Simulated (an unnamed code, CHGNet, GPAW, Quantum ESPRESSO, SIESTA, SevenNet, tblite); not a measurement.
# Void in P4S5 (90 atoms) in GPAW, part 2 of 2

Aim: run void in P4S5 (90 atoms) in GPAW and see how near its forces come to a plane-wave reference.

Program: GPAW 26.7.0; the method stands at each step. Banners, paths, timers and routine set-up lines are dropped from the logs unmarked, and long logs keep their key lines alone; longer cuts are marked.

So far. Step 3 (revPBE, LCAO dzp, h 0.2 Å): Against the first run (39 %), the force difference from the reference is 41 %; the model has changed, so this is no error of the program alone. Step 4 (PBE, LCAO szp(dzp), h 0.2 Å): Against the first run (39 %), the force difference from the reference is 125 %, with 810 basis functions against 1170: the smaller basis costs accuracy.

## Step 5: PBE, LCAO sz(dzp), h 0.2 Å

Method: Kohn-Sham DFT, PBE, PAW, atomic orbitals (sz(dzp)).

run.py

```python
import numpy as np
from ase.io import read
from gpaw import GPAW, FermiDirac

atoms = read("structure.xyz")
atoms.calc = GPAW(
    mode="lcao",
    basis="sz(dzp)",
    h=0.2,
    xc="PBE",
    kpts={"size": (1, 1, 1), "gamma": True},
    occupations=FermiDirac(0.05),
    maxiter=200,
    symmetry={"point_group": False},
    txt="gpaw.txt",
)
energy = atoms.get_potential_energy(force_consistent=True)
forces = atoms.get_forces()
print(f"energy {energy:.6f} eV")
print("forces (eV/A)")
for i, (a, f) in enumerate(zip(atoms, forces)):
    print(f"{i:4d} {a.symbol:2s} {f[0]:10.5f} {f[1]:10.5f} {f[2]:10.5f}")
print(f"Fermi level {atoms.calc.get_fermi_level():.4f} eV")
for k in range(len(atoms.calc.get_ibz_k_points())):
    for s in range(atoms.calc.get_number_of_spins()):
        e = atoms.calc.get_eigenvalues(kpt=k, spin=s)
        n = np.searchsorted(e, atoms.calc.get_fermi_level())
        print(f"k {k} spin {s} levels about the Fermi level:", np.round(e[max(n - 6, 0):n], 4).tolist(), "|", np.round(e[n:n + 6], 4).tolist())
```

structure.xyz

```xyz
90
Lattice="19.16700 0.00000 0.00000 0.00000 10.96600 0.00000 -5.72517 0.00000 11.92265" Properties=species:S:1:pos:R:3 pbc="T T T"
[... 90 atom lines left out: the same atoms as in the first run ...]
```

Command:

```console
OMP_NUM_THREADS=1 python run.py > output.txt
```

What it wrote:

```text
energy -255.197102 eV
forces (eV/A)
   0 P    -4.17580   -1.19912    4.27421
   1 P     3.40926   -1.53571   -2.62771
   2 P     3.97628    1.44152   -3.46312
   3 P    -3.58957    1.55188    3.12438
   4 P     7.05663   -0.01792   -0.54441
   5 P    -4.76361   -1.29240   -1.24231
   6 P    -0.62135   -0.78023   -6.19178
   7 P    -0.09582    0.99802    4.60135
   8 S    -2.98528   -4.77486   -2.60900
   9 S     2.53620   -3.97224    1.11325
  10 S     1.95315    3.20669    2.71338
  11 S    -3.25304    5.40921   -1.14987
[...]
85 S     0.28723   -5.79010    3.07363
  86 S    -4.10318    0.46102   -0.49787
  87 S     1.12707    4.36434    2.20452
  88 S     3.86809    0.15899   -1.80498
  89 S    -2.77737    0.03637   -0.86318
Fermi level 2.3215 eV
k 0 spin 0 levels about the Fermi level: [1.9107, 2.0058, 2.1176, 2.1616, 2.2767, 2.3089] | [2.3356, 2.377, 2.4364, 2.5278, 2.7716, 3.0352]
```

gpaw.txt:

```text
Input parameters:
  mode=LCAO(),
  basis={'default': 'sz(dzp)'},
  h=0.2,
  kpts=MonkhorstPack(size=(1, 1, 1), gamma=True),
  maxiter=200,
  occupations=Occupations(name='fermi-dirac', width=0.05, fixmagmom=False),
  symmetry=Symmetry(point_group=False),
  xc=XC(name='PBE')
[... lines left out ...]
  Fermi-Dirac:
[... lines left out ...]
convergence criteria:
- Maximum [total energy] change in last 3 cyles: 0.0005 eV / valence electron
[... lines left out ...]
Converged in 35 steps
[... lines left out ...]
  Free energy:    -255.197102
[... lines left out ...]
Fermi level: 2.322
[... lines left out ...]
|          0 |       -16.117 |     2.000 |
|        ... |               |           |
|        242 |         1.755 |     2.000 |
|        243 |         1.792 |     2.000 |
[...]
|        257 |         3.492 |     0.000 |
|        ... |               |           |
|        303 |         6.057 |     0.000 |
Gap: 0.027 eV
Transition (v -> c):
  (s=0, k=0, n=249, [0.00, 0.00, 0.00]) -> (s=0, k=0, n=250, [0.00, 0.00, 0.00])
No difference between direct/indirect transitions
```

Numbers from this run, and their distance from the reference:

```yaml
r_m_s_force_component: 3.029 eV/Å
r_m_s_difference_of_force_components: 2913 meV/Å
longest_difference_of_force_vectors: 5888 meV/Å
force_difference_over_r_m_s_force: 474.3 %
slope_of_forces_against_the_reference_s: 1.421
correlation_of_force_components: 0.2879
```

This is a coarse setting, run to see what it loses.

Against the first run (39 %), the force difference from the reference is 474 %, with 360 basis functions against 1170: the smaller basis costs accuracy.

## Step 6: A run with a doubtful setting

run.py: that of step 5 with these lines changed.

```diff
@@ -7,3 +7,3 @@
     mode="lcao",
-    basis="sz(dzp)",
+    basis="dzp",
     h=0.2,
@@ -12,4 +12,5 @@
     occupations=FermiDirac(0.05),
-    maxiter=200,
+    maxiter=60,
     symmetry={"point_group": False},
+    nbands=125,
     txt="gpaw.txt",
```

structure.xyz is that of step 5.

What it wrote:

```text
ValueError: Too few bands!  Electrons: 500.0, bands: 125
```

gpaw.txt:

```text
Input parameters:
  mode=LCAO(),
  basis={'default': 'dzp'},
  h=0.2,
  kpts=MonkhorstPack(size=(1, 1, 1), gamma=True),
  maxiter=60,
  nbands=125,
  occupations=Occupations(name='fermi-dirac', width=0.05, fixmagmom=False),
  symmetry=Symmetry(point_group=False),
  xc=XC(name='PBE')
```

The program stopped at the start. The fault in the input: too few bands (bands 125).

## Step 7: All runs compared

Differences are against the plane-wave reference, forces as r.m.s. over components; share is that over the reference's r.m.s. force, slope the least-squares factor from reference forces to these. Total energies of different programs have different zeros and aren't compared.

```csv
run,"Δ force, r.m.s. (meV/Å)",share (%),slope,cores
reference,-,-,-,4
"GPAW PBE, LCAO dzp, h 0.2 Å",241,39.3,1.041,1
"GPAW revPBE, LCAO dzp, h 0.2 Å",250,40.7,1.051,1
"GPAW PBE, LCAO szp(dzp), h 0.2 Å (coarse)",770,125,1.085,1
"GPAW PBE, LCAO sz(dzp), h 0.2 Å (coarse)",2913,474,1.421,1
```

Rows marked coarse were listed beforehand as settings not expected to be converged; some can still land near the reference.

## Step 8: Results

| Quantity | Value |
| --- | --- |
| nearest in forces | GPAW PBE, LCAO dzp, h 0.2 Å, 39 % |

**Reading.** The PBE run in local orbitals, coarse settings apart, differs by 39 % (GPAW PBE, LCAO dzp, h 0.2 Å); basis, grid and potentials can all enter. Rows with another functional or a dispersion term differ by 41 % (GPAW revPBE, LCAO dzp, h 0.2 Å), which mixes the change of model with differences of basis and potentials. Runs with settings chosen to be coarse differ by 125 % (GPAW PBE, LCAO szp(dzp), h 0.2 Å) to 474 % (GPAW PBE, LCAO sz(dzp), h 0.2 Å), their programs' other errors included. The runs have no spin polarisation, so any moments at edges, vacancies or dangling bonds can't form. The electronic-structure runs sample only Γ, in a cell whose shortest periodic width is 11 Å, which is coarse for a cell with partly filled levels.

[Also dropped from logs without a mark: logging warnings of Python, and SIESTA's first energy breakdown and zero terms.]

[Logs are printed without paths, hosts, clocks, repeated set-up lines and the standing remarks that a program may print on its own settings, such as how far it seeks lower states.]

[Hosts, paths, dates, database ids (printed as entryN), source tags and the programs' standing remarks are cut or masked in the printed files.]

[This study's Quantum ESPRESSO runs used version 7.5.]
